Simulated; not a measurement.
**Cr_Al (0) in a 250-atom cell of AlP (F-43m)**

Wanted: the geometry of Cr_Al at charge 0 in AlP (F-43m), and the states that it brings. We take a cell of 250 host atoms with 1 Al taken out and 1 Cr put in.

Method: plane-wave PAW DFT, PBE; relaxation and single points of a defect supercell.

### 1. Set-up

The cell holds 250 atoms: 124 Al, 125 P and 1 Cr. Cell: a = 19.471 Å, b = 19.471 Å, c = 19.471 Å, α = 60.0°, β = 60.0°, γ = 60.0°. It derives from AlP (space group F-43m). Nearest the centre at fractional (0.400, 0.600, 0.400): Cr135 at 0.00 Å, P134 at 2.38 Å, P126 at 2.38 Å, P86 at 2.38 Å, P136 at 2.38 Å, Al185 at 3.89 Å, Al85 at 3.89 Å, Al95 at 3.89 Å.

Screening for the image-charge correction: ε∞ = 8.12, ε0 = 10.38, from a response run on this crystal (DFPT, PBE) at that run's own cell.

The cell's shortest repeat is 19.5 Å.

The total moment is held at 3 μB.

### 2. Relaxing the atoms, PBE

Random displacements of about 0.05 Å break the site symmetry at the start, so that the relaxation can reach a distorted minimum if there is one. Forces are taken at the zone centre alone. The moment is locked at 3 μB to get this spin state; other moments, where tried, are runs of their own.

Contents of q0_M3.relax_smeared/input.yaml:

```yaml
crystal:
  lattice:
    - [0.0, 13.76806345, 13.76806345]
    - [13.76806345, 0.0, 13.76806345]
    - [13.76806345, 13.76806345, 0.0]
  atoms:
    - { symbol: Al, position: [0.0, 0.0, 0.0] }
    - { symbol: P, position: [0.05, 0.05, 0.05] }
[... 33 atom lines left out ...]
    - { symbol: P, position: [0.05, 0.65, 0.45] }
[... 1 atom line left out ...]
    - { symbol: P, position: [0.05, 0.65, 0.65] }
[... 7 atom lines left out ...]
    - { symbol: P, position: [0.05, 0.85, 0.45] }
[... 29 atom lines left out ...]
    - { symbol: P, position: [0.25, 0.45, 0.45] }
    - { symbol: Al, position: [0.2, 0.4, 0.6] }
    - { symbol: P, position: [0.25, 0.45, 0.65] }
[... 5 atom lines left out ...]
    - { symbol: P, position: [0.25, 0.65, 0.25] }
    - { symbol: Al, position: [0.2, 0.6, 0.4] }
    - { symbol: P, position: [0.25, 0.65, 0.45] }
    - { symbol: Al, position: [0.2, 0.6, 0.6] }
    - { symbol: P, position: [0.25, 0.65, 0.65] }
[... 4 atom lines left out ...]
    - { symbol: Al, position: [0.2, 0.8, 0.2] }
    - { symbol: P, position: [0.25, 0.85, 0.25] }
    - { symbol: Al, position: [0.2, 0.8, 0.4] }
    - { symbol: P, position: [0.25, 0.85, 0.45] }
    - { symbol: Al, position: [0.2, 0.8, 0.6] }
[... 18 atom lines left out ...]
    - { symbol: P, position: [0.45, 0.25, 0.45] }
[... 1 atom line left out ...]
    - { symbol: P, position: [0.45, 0.25, 0.65] }
[... 5 atom lines left out ...]
    - { symbol: P, position: [0.45, 0.45, 0.25] }
    - { symbol: Al, position: [0.4, 0.4, 0.4] }
    - { symbol: P, position: [0.45, 0.45, 0.45] }
    - { symbol: Al, position: [0.4, 0.4, 0.6] }
    - { symbol: P, position: [0.45, 0.45, 0.65] }
[... 3 atom lines left out ...]
    - { symbol: P, position: [0.45, 0.65, 0.05] }
    - { symbol: Al, position: [0.4, 0.6, 0.2] }
    - { symbol: P, position: [0.45, 0.65, 0.25] }
    - { symbol: Cr, position: [0.4, 0.6, 0.4], spin: 3.0 }
    - { symbol: P, position: [0.45, 0.65, 0.45] }
    - { symbol: Al, position: [0.4, 0.6, 0.6] }
[... 4 atom lines left out ...]
    - { symbol: P, position: [0.45, 0.85, 0.05] }
    - { symbol: Al, position: [0.4, 0.8, 0.2] }
    - { symbol: P, position: [0.45, 0.85, 0.25] }
    - { symbol: Al, position: [0.4, 0.8, 0.4] }
    - { symbol: P, position: [0.45, 0.85, 0.45] }
[... 19 atom lines left out ...]
    - { symbol: P, position: [0.65, 0.25, 0.45] }
[... 6 atom lines left out ...]
    - { symbol: Al, position: [0.6, 0.4, 0.2] }
    - { symbol: P, position: [0.65, 0.45, 0.25] }
    - { symbol: Al, position: [0.6, 0.4, 0.4] }
    - { symbol: P, position: [0.65, 0.45, 0.45] }
    - { symbol: Al, position: [0.6, 0.4, 0.6] }
[... 4 atom lines left out ...]
    - { symbol: P, position: [0.65, 0.65, 0.05] }
    - { symbol: Al, position: [0.6, 0.6, 0.2] }
    - { symbol: P, position: [0.65, 0.65, 0.25] }
    - { symbol: Al, position: [0.6, 0.6, 0.4] }
[... 7 atom lines left out ...]
    - { symbol: Al, position: [0.6, 0.8, 0.2] }
[... 56 atom lines left out ...]
    - { symbol: P, position: [0.85, 0.85, 0.85] }
  host:
    repeats: [5, 5, 5]
    atoms:
      - { symbol: Al, position: [0.0, 0.0, 0.0] }
      - { symbol: P, position: [0.25, 0.25, 0.25] }
basis:
  ecutwfc: 420
  xc_grid: 2
hamiltonian:
  xc: pbe
kpoints:
  mp_grid: { grid: [1, 1, 1] }
magnetization:
  spin_polarized: true
  initial_magnetization: 3
  spin_locking: { lock_magnetization: hard }
scf:
  occupations: { method: fermi_dirac, width: 0.01 }
  max_iter: 100
output:
  forces: true
  charged_corrections:
    epsilon: 8.12
    static_epsilon: 10.38
    defect_position: [0.4, 0.6, 0.4]
relax:
  f_tol: 0.01
  max_steps: 80
  random_displacement: { amplitude: 0.05, seed: 7 }
checkpoint:
  write: "../q0_M3.relax_smeared.run"
  compress: false
  write_wavefunctions: true
  write_every: 100000
```

On the command line:

```sh
$ dft run input.yaml --threads 4 --pin off --max-ram 18841MiB --backend cpu --events-out ev --progress --plain --runs-dir out
```

Numbers of over 12 decimals in the logs are rounded to 6 here.

What it wrote:

```text
[... repeated set-up lines and file paths are left out, and long positions are rounded to six places ...]
Engine: dft, aarch64-unknown-linux-gnu
Pseudopotentials: kind: paw
Pseudopotential: Al, paw, valence charge 3, recommended cutoff 420 eV (normal), Al.paw
Pseudopotential: P, paw, valence charge 5, recommended cutoff 420 eV (normal), P.paw
Pseudopotential: Cr, paw, valence charge 14, recommended cutoff 420 eV (normal), Cr.paw
Functional definition: PBE
  parameter kappa = 0.804
  parameter beta = 0.066725
  exchange = pbe_x(kappa = kappa, mu = beta*pi^2/3)
  correlation = pbe_c(beta = beta)
Crystal: 250 atoms, lattice volume = 5219.736 Å³
Basis set: ecut = 420 eV, 101987 PW (Γ), exchange–correlation on 270×270×270 points (8 copies of the dense FFT grid, shifted against one another)
Bands: 757, of which v1, the nominal top of the filled ones, is band 506 counted from 1 (505 counted from 0)
Symmetry: 1 space group operations
k-points: 1
Non-local potential: Al, projectors of the file, l = 0: 2, l = 1: 2, l = 2: 1
Non-local potential: P, projectors of the file, l = 0: 2, l = 1: 2, l = 2: 2
Non-local potential: Cr, projectors of the file, l = 0: 3, l = 1: 2, l = 2: 3, l = 3: 1
PAW form: soft (Blöchl's): semilocal exchange-correlation on the pseudo side does not see the compensation charge
PAW one-centre angular grid: Al, 110 points (default); XC on 64 Gauss nodes
PAW one-centre angular grid: P, 110 points (default); XC on 64 Gauss nodes
PAW one-centre angular grid: Cr, 590 points (default); XC on 64 Gauss nodes
Initial density: superposition of atomic densities (chi_scale 0.1, normalization cell)
Starting moments: Σ|m| = 3 μB on 1 of 250 sites
Initial wavefunctions: pseudopotential atomic-orbital guess
Functional: x = pbe(κ = 0.804, μ = 0.219515), c = pbe(β = 0.066725)
SCF iter   1: F=—  HF=-164683.145876 eV  |F-HF|=—  |Δ(HF+E_count)|=         —  Δρ=3.01e-2 (↑3.01e-2 ↓2.37e-2)  dr2=2.06e2  dr2_m=3.04e0  M=3.000 μB ∫|m|=3.260 μB  β_m=0.30  ethr=3.10e-3  ⟨swp⟩=8.0  Hψ=8003  notcnv=0  defer=259
preconditioner: auto → Resta (q_TF=auto, 2.075 Å⁻¹)  ε∞=4.5  [insulator: Δε(μ)=0.037 eV  Ē_g=8.706 eV  σ=0.010 eV  W_gap=0.72  n_scr=748 (ndim 8)  ℏωp=16.3 eV  f_vac=0.000  D(μ)=26.65/eV (n_scr^D=64)  ε∞_Penn≈4.5]
spin=Collinear: Resta preconditioning applied to the charge; magnetization (m = ρ↑ − ρ↓) channel mixes plain (no charge-response kernel on spin).
SCF iter   2: F=—  HF=-164659.910586 eV  |F-HF|=—  |Δ(HF+E_count)|=    2.32e1  Δρ=3.09e-2 (↑2.22e-2 ↓3.09e-2)  dr2=2.35e2  dr2_m=1.60e0  M=3.000 μB ∫|m|=3.267 μB  β_m=0.33  ethr=3.10e-3  ⟨swp⟩=4.0  Hψ=3332  notcnv=0  defer=483
SCF iter   3: F=—  HF=-164657.039128 eV  |F-HF|=—  |Δ(HF+E_count)|=    2.87e0  Δρ=3.17e-2 (↑3.17e-2 ↓1.62e-2)  dr2=1.79e2  dr2_m=4.58e0  M=3.000 μB ∫|m|=3.153 μB  β_m=0.14  ethr=3.10e-3  ⟨swp⟩=4.0  Hψ=3808  notcnv=0  defer=486
SCF iter   4: F=—  HF=-164639.556625 eV  |F-HF|=—  |Δ(HF+E_count)|=    1.75e1  Δρ=1.15e-2 (↑9.53e-3 ↓1.15e-2)  dr2=2.48e1  dr2_m=3.11e-1  M=3.000 μB ∫|m|=3.218 μB  β_m=0.23  ethr=3.10e-3  ⟨swp⟩=8.5  Hψ=3343  notcnv=0  defer=489
SCF iter   5: F=—  HF=-164636.253468 eV  |F-HF|=—  |Δ(HF+E_count)|=    3.30e0  Δρ=7.24e-3 (↑5.26e-3 ↓7.24e-3)  dr2=4.75e0  dr2_m=1.02e0  M=3.000 μB ∫|m|=3.360 μB  β_m=0.61  ethr=2.45e-3  ⟨swp⟩=4.5  Hψ=2557  notcnv=0  defer=489
SCF iter   6: F=—  HF=-164636.586046 eV  |F-HF|=—  |Δ(HF+E_count)|=   3.33e-1  Δρ=4.08e-3 (↑4.08e-3 ↓2.32e-3)  dr2=1.44e0  dr2_m=4.18e-1  M=3.000 μB ∫|m|=3.523 μB  β_m=0.61  ethr=4.69e-4  ⟨swp⟩=4.5  Hψ=2788  notcnv=0  defer=489
SCF iter   7: F=—  HF=-164636.680649 eV  |F-HF|=—  |Δ(HF+E_count)|=   9.46e-2  Δρ=2.88e-3 (↑1.51e-3 ↓2.88e-3)  dr2=7.43e-1  dr2_m=1.82e-1  M=3.000 μB ∫|m|=3.490 μB  β_m=0.80  ethr=1.43e-4  ⟨swp⟩=7.0  Hψ=2089  notcnv=0  defer=490
SCF iter   8: F=—  HF=-164636.652454 eV  |F-HF|=—  |Δ(HF+E_count)|=   2.82e-2  Δρ=2.02e-3 (↑1.95e-3 ↓2.02e-3)  dr2=9.67e-2  dr2_m=1.77e-1  M=3.000 μB ∫|m|=3.526 μB  β_m=0.75  ethr=7.35e-5  ⟨swp⟩=7.0  Hψ=2804  notcnv=0  defer=491
SCF iter   9: F=—  HF=-164636.686387 eV  |F-HF|=—  |Δ(HF+E_count)|=   3.39e-2  Δρ=1.97e-3 (↑1.02e-3 ↓1.97e-3)  dr2=1.01e-1  dr2_m=9.83e-2  M=3.000 μB ∫|m|=3.557 μB  β_m=0.87  ethr=9.56e-6  ⟨swp⟩=11.5  Hψ=3376  notcnv=0  defer=491
SCF iter  10: F=—  HF=-164636.700662 eV  |F-HF|=—  |Δ(HF+E_count)|=   1.43e-2  Δρ=1.66e-3 (↑8.44e-4 ↓1.66e-3)  dr2=6.97e-2  dr2_m=6.95e-2  M=3.000 μB ∫|m|=3.599 μB  β_m=0.45  ethr=9.56e-6  ⟨swp⟩=4.0  Hψ=1674  notcnv=0  defer=494
SCF iter  11: F=—  HF=-164636.720132 eV  |F-HF|=—  |Δ(HF+E_count)|=   1.95e-2  Δρ=8.04e-4 (↑8.04e-4 ↓7.77e-4)  dr2=5.53e-3  dr2_m=2.90e-2  M=3.000 μB ∫|m|=3.685 μB  β_m=0.97  ethr=6.89e-6  ⟨swp⟩=4.0  Hψ=2443  notcnv=0  defer=495
SCF iter  12: F=—  HF=-164636.730774 eV  |F-HF|=—  |Δ(HF+E_count)|=   1.06e-2  Δρ=1.01e-4 (↑1.01e-4 ↓7.56e-5)  dr2=4.12e-3  dr2_m=6.46e-5  M=3.000 μB ∫|m|=3.800 μB  β_m=0.90  ethr=5.47e-7  ⟨swp⟩=8.0  Hψ=3917  notcnv=0  defer=493
SCF iter  13: F=—  HF=-164636.730568 eV  |F-HF|=—  |Δ(HF+E_count)|=   2.06e-4  Δρ=3.93e-5 (↑3.93e-5 ↓2.03e-5)  dr2=1.93e-4  dr2_m=1.26e-5  M=3.000 μB ∫|m|=3.793 μB  β_m=0.91  ethr=4.07e-7  ⟨swp⟩=3.5  Hψ=2062  notcnv=0  defer=492
SCF iter  14: F=—  HF=-164636.732746 eV  |F-HF|=—  |Δ(HF+E_count)|=   2.18e-3  Δρ=2.14e-5 (↑2.14e-5 ↓6.71e-6)  dr2=3.61e-5  dr2_m=5.02e-6  M=3.000 μB ∫|m|=3.792 μB  β_m=0.88  ethr=1.91e-8  ⟨swp⟩=3.5  Hψ=2535  notcnv=0  defer=494
SCF iter  15: F=—  HF=-164636.732749 eV  |F-HF|=—  |Δ(HF+E_count)|=   2.62e-6  Δρ=8.48e-6 (↑8.48e-6 ↓2.85e-6)  dr2=6.34e-6  dr2_m=9.79e-7  M=3.000 μB ∫|m|=3.793 μB  β_m=0.94  ethr=3.57e-9  ⟨swp⟩=3.5  Hψ=2296  notcnv=0  defer=491
SCF iter  16: F=—  HF=-164636.732751 eV  |F-HF|=—  |Δ(HF+E_count)|=   2.58e-6  Δρ=7.56e-6 (↑7.56e-6 ↓1.24e-6)  dr2=2.10e-6  dr2_m=7.31e-7  M=3.000 μB ∫|m|=3.793 μB  β_m=0.97  ethr=2.47e-10  ⟨swp⟩=4.0  Hψ=4091  notcnv=0
SCF iter  17: F=-164636.732751 eV  HF=-164636.732752 eV  |F-HF|=7.20e-7  |Δ(HF+E_count)|=   7.37e-7  Δρ=3.69e-6 (↑3.69e-6 ↓9.01e-7)  dr2=1.06e-6  dr2_m=1.64e-7  M=3.000 μB ∫|m|=3.793 μB  ethr=2.07e-10  ⟨swp⟩=4.5  Hψ=3827  notcnv=0
SCF 1 converged in 17 iterations: F = -164636.732751 eV  dr2 = 1.06e-6
  greatest PAW one-centre occupation: 1.000 electrons in one spin orbital (limit 2), on the Cr atom at site 134 (counted from 0), in its partial waves of l = 0
relax step   1: F+E_penalty+E_count = -164636.73275111 eV  Δ(F+E_penalty+E_count) = +0.000e0 eV  max|allowed force component| = 1.005e0 eV/Å  Δτ_max = 0.0000 Å  (17 SCF iters, dr2 threshold 2.50e-6 eV, accepted)
[... the SCF cycles and remarks between the steps are left out from here to the last step ...]
relax step   2: F+E_penalty+E_count = -164639.98146575 eV  Δ(F+E_penalty+E_count) = -3.249e0 eV  max|allowed force component| = 3.290e-1 eV/Å  Δτ_max = 0.1018 Å  (9 SCF iters, dr2 threshold 6.31e-5 eV, accepted)
relax step   3: F+E_penalty+E_count = -164640.19949222 eV  Δ(F+E_penalty+E_count) = -2.180e-1 eV  max|allowed force component| = 5.668e-1 eV/Å  Δτ_max = 0.1669 Å  (7 SCF iters, dr2 threshold 6.76e-6 eV, accepted)
relax step   4: F+E_penalty+E_count = -164640.30757856 eV  Δ(F+E_penalty+E_count) = -1.081e-1 eV  max|allowed force component| = 4.447e-2 eV/Å  Δτ_max = 0.1316 Å  (6 SCF iters, dr2 threshold 3.44e-5 eV, accepted)
relax step   5: F+E_penalty+E_count = -164640.31175880 eV  Δ(F+E_penalty+E_count) = -4.180e-3 eV  max|allowed force component| = 1.745e-2 eV/Å  Δτ_max = 0.0123 Å  (7 SCF iters, dr2 threshold 1.24e-7 eV, accepted)
SCF iter   1: F=—  HF=-164640.309943 eV  |F-HF|=—  |Δ(HF+E_count)|=         —  Δρ=3.29e-5 (↑3.24e-5 ↓3.29e-5)  dr2=2.56e-4  dr2_m=9.83e-6  M=3.000 μB ∫|m|=3.730 μB  β_m=0.30  ethr=1.88e-7  ⟨swp⟩=4.5  Hψ=3485  notcnv=0  defer=485
SCF iter   2: F=—  HF=-164640.309941 eV  |F-HF|=—  |Δ(HF+E_count)|=   2.18e-6  Δρ=3.76e-5 (↑3.76e-5 ↓1.97e-5)  dr2=1.29e-4  dr2_m=1.30e-5  M=3.000 μB ∫|m|=3.729 μB  β_m=0.34  ethr=2.53e-8  ⟨swp⟩=2.5  Hψ=2731  notcnv=0  defer=485
SCF iter   3: F=—  HF=-164640.309957 eV  |F-HF|=—  |Δ(HF+E_count)|=   1.53e-5  Δρ=2.11e-5 (↑2.11e-5 ↓2.08e-5)  dr2=1.17e-4  dr2_m=2.30e-6  M=3.000 μB ∫|m|=3.730 μB  β_m=0.33  ethr=1.28e-8  ⟨swp⟩=2.5  Hψ=2048  notcnv=0  defer=485
SCF iter   4: F=—  HF=-164640.309944 eV  |F-HF|=—  |Δ(HF+E_count)|=   1.29e-5  Δρ=4.07e-6 (↑4.07e-6 ↓3.06e-6)  dr2=3.45e-6  dr2_m=1.61e-7  M=3.000 μB ∫|m|=3.729 μB  β_m=0.56  ethr=1.15e-8  ⟨swp⟩=2.5  Hψ=2041  notcnv=0  defer=485
SCF iter   5: F=—  HF=-164640.311996 eV  |F-HF|=—  |Δ(HF+E_count)|=   2.05e-3  Δρ=1.08e-6 (↑1.06e-6 ↓1.08e-6)  dr2=1.36e-7  dr2_m=3.07e-8  M=3.000 μB ∫|m|=3.729 μB  β_m=0.68  ethr=3.41e-10  ⟨swp⟩=3.0  Hψ=2261  notcnv=0  defer=485
SCF iter   6: F=-164640.311996 eV  HF=-164640.311996 eV  |F-HF|=4.02e-9  |Δ(HF+E_count)|=   6.26e-8  Δρ=7.34e-7 (↑7.34e-7 ↓3.50e-7)  dr2=2.47e-8  dr2_m=1.03e-8  M=3.000 μB ∫|m|=3.728 μB  ethr=9.89e-12  ⟨swp⟩=4.0  Hψ=4046  notcnv=0
SCF 6 converged in 6 iterations: F = -164640.311996 eV  dr2 = 2.47e-8
relax step   6: F+E_penalty+E_count = -164640.31199628 eV  Δ(F+E_penalty+E_count) = -2.375e-4 eV  max|allowed force component| = 5.315e-3 eV/Å  Δτ_max = 0.0027 Å  (6 SCF iters, accepted)
NSCF: frozen V_eff on 1 k-points
the band table was solved once a step of the walk had ended and its energy, with any forces and stress, was formed, with the checks that follow a solve (7151 applications of the Hamiltonian). They found nothing against the state; [...]
SCF converged after 6 iterations
Stability checked in part: among states of this total moment the steps that led to this state did not find it unstable. No probe was made; neither looks for a lower state of another moment (fixed_total_moment; see scf.lower_state_search)
Magnetization: 3.0000 μB (507.0000 up, 504.0000 down)
Absolute magnetization: 3.7339 μB (∫|ρ↑−ρ↓|, with the PAW one-centre terms)
Spin contamination: 0.1520 ħ² per cell (⟨S²⟩ above its minimum at these occupations)
Per-site moments (μB) at R_I (Å): [(5.211529231633696e-7, 0.983634), (6.269516780795912e-6, 0.983603), (4.785825515095626e-6, 0.983489), [... 247 left out ...]
Free energy (F): -164640.311996 eV
Harris-Foulkes:  -164640.311996 eV  (|F-HF|=4.02e-9)
Internal energy: -164640.311994 eV  (E = F + TS)
E sigma→0 (E₀):  -164640.311995 eV
Entropy (-TS):   -0.000002 eV (-0.000 meV/atom)
Fermi energy:    5.815584 (↑ 5.815584, ↓ 5.720580) eV
--- Per-component energies (eV) ---
  E_band       = 113.434550
  E_kinetic    = 11971.992349
  E_local      = -13729.467809  (includes V_loc(G=0)·N_el)
  E_nonlocal   = 5623.846051
  E_hartree    = 4631.058325
  E_xc         = -12758.825217
  E_vxc        = -11363.065634  (∫ρ·V_xc dr)
  E_paw        = -130334.820418  (= ΣΔE_a)
  E_vpaw       = -1651.993875  (= ΣTr[D̂ρ^β])
  E_aug_tail   = 0.000493  (compensation charges beyond the density's cutoff)
  E_ewald      = -30044.095768
  E_smearing   = -0.000002  (= −TS)
  E_closure    = -0.000000  (closes the sum)
  Σ components = -164640.311996   (vs F -164640.311996, Δ=0.00e0)
--- Forces (eV/Å), atoms counted from 1 ---
  atom   1  Al    -0.00006798    -0.00040135     0.00058665
  atom   2  P     -0.00026902     0.00016753     0.00000438
  [... 82 atoms left out ...]
  atom  85  Al    -0.00187212    -0.00000353    -0.00094063
  atom  86  P     -0.00130345     0.00157618     0.00531521
  [... 38 atoms left out ...]
  atom 125  Al    -0.00099306    -0.00064180    -0.00189512
  atom 126  P      0.00012432    -0.00061987     0.00065744
  [... 6 atoms left out ...]
  atom 133  Al    -0.00114699    -0.00080527    -0.00035462
  atom 134  P      0.00377493     0.00149593    -0.00195873
  atom 135  Cr    -0.00177824    -0.00082152    -0.00018628
  atom 136  P      0.00163316    -0.00252220    -0.00014544
  [... 6 atoms left out ...]
  atom 143  Al     0.00014990     0.00019890     0.00003048
  [... 39 atoms left out ...]
  atom 183  Al    -0.00062617     0.00050287     0.00020645
  [... 67 atoms left out ...]
  max |Σ_I F_I| component: 2.65e-5 eV/Å
--- Band table (eV) ---
  k-point 0 ↑: bands = ["-67.1184", "-38.5809", "-38.4519", "-38.4183", [... 749 left out ...] "10.2034", "10.2036", "10.2056", "10.2059"]
  k-point 0 ↓: bands = ["-64.3254", "-36.0124", "-35.6147", "-35.5771", [... 749 left out ...] "10.2030", "10.2045", "10.2058", "10.2060"]
--- Relaxed structure (6 steps of the walk, 6 accepted, 0 SCFs on fresh bases) ---
  F+E_penalty+E_count = -164640.31199628 eV   max|allowed force component| = 5.315e-3 eV/Å
  atoms:
    - { symbol: Al, position: [2.301455943477206e-5, 0.000119, 8.952689670966916e-5] }
    - { symbol: P, position: [0.050022, 0.050181, 0.050036] }
    [... 82 atoms left out ...]
    - { symbol: Al, position: [0.200177, 0.601330, 0.399853] }
    - { symbol: P, position: [0.248640, 0.655318, 0.448039] }
    [... 38 atoms left out ...]
    - { symbol: Al, position: [0.401307, 0.400456, 0.399911] }
    - { symbol: P, position: [0.455361, 0.448969, 0.448160] }
    [... 6 atoms left out ...]
    - { symbol: Al, position: [0.399671, 0.599763, 0.201436] }
    - { symbol: P, position: [0.448408, 0.648506, 0.254942] }
    - { symbol: Cr, position: [0.396681, 0.596945, 0.403358] }
    - { symbol: P, position: [0.448708, 0.648200, 0.448467] }
    [... 6 atoms left out ...]
    - { symbol: Al, position: [0.398832, 0.799169, 0.201950] }
    [... 39 atoms left out ...]
    - { symbol: Al, position: [0.599102, 0.598861, 0.202057] }
    [... 67 atoms left out ...]
```

Wall time 33 min (4 threads of Arm Neoverse V1, shared host); peak memory 12 GiB; 2.2 h of CPU time.

Relaxation path:

| step | energy less that of the first step (eV) | largest force component (eV/Å) |
| --- | --- | --- |
| 1 | 0.0000 | 1.0046 |
| 2 | -3.2487 | 0.3290 |
| 3 | -3.4667 | 0.5668 |
| 4 | -3.5748 | 0.0445 |
| 5 | -3.5790 | 0.0175 |
| 6 | -3.5792 | 0.0053 |

The atoms that moved most (Å, from the sites as typed, ahead of the random displacement, the mean shift of all atoms taken out):

```
 atom      dx      dy      dz  length
Cr135   0.002  -0.002  -0.089   0.089
 P126  -0.042   0.046   0.058   0.085
  P86   0.044  -0.048   0.053   0.084
 P136  -0.048  -0.041  -0.044   0.077
 P134   0.045   0.044  -0.044   0.077
 Al95   0.044  -0.046   0.008   0.064
Al175  -0.044   0.046   0.009   0.064
  P46   0.029  -0.029  -0.007   0.042
```

The largest force component ends at 0.0053 eV/Å, within the tolerance of 0.01 eV/Å. The energy fell by 3.58 eV, counted from the randomly displaced start.

Neighbours of Cr135 at the end:

| atom | distance (Å) |
| --- | --- |
| P126 | 2.358 |
| P86 | 2.358 |
| P136 | 2.360 |
| P134 | 2.361 |
| Al87 | 3.815 |
| Al125 | 3.815 |
| Al85 | 3.818 |
| Al127 | 3.819 |
| Al137 | 3.876 |
| Al133 | 3.876 |

(Part 1 of 2 ends here.)

[Logs are printed without paths, hosts, clocks, repeated set-up lines and the standing remarks that a program may print on its own settings, such as how far it seeks lower states.]

[Hosts, paths, dates, database ids (printed as entryN), source tags and the programs' standing remarks are cut or masked in the printed files.]

[A defect's name tells the site on which it was built; relaxed atoms can leave that site.]

[For some hosts the program warned that the k-mesh of the response run may be too coarse for force constants and the static dielectric constant; such warnings are not shown here.]
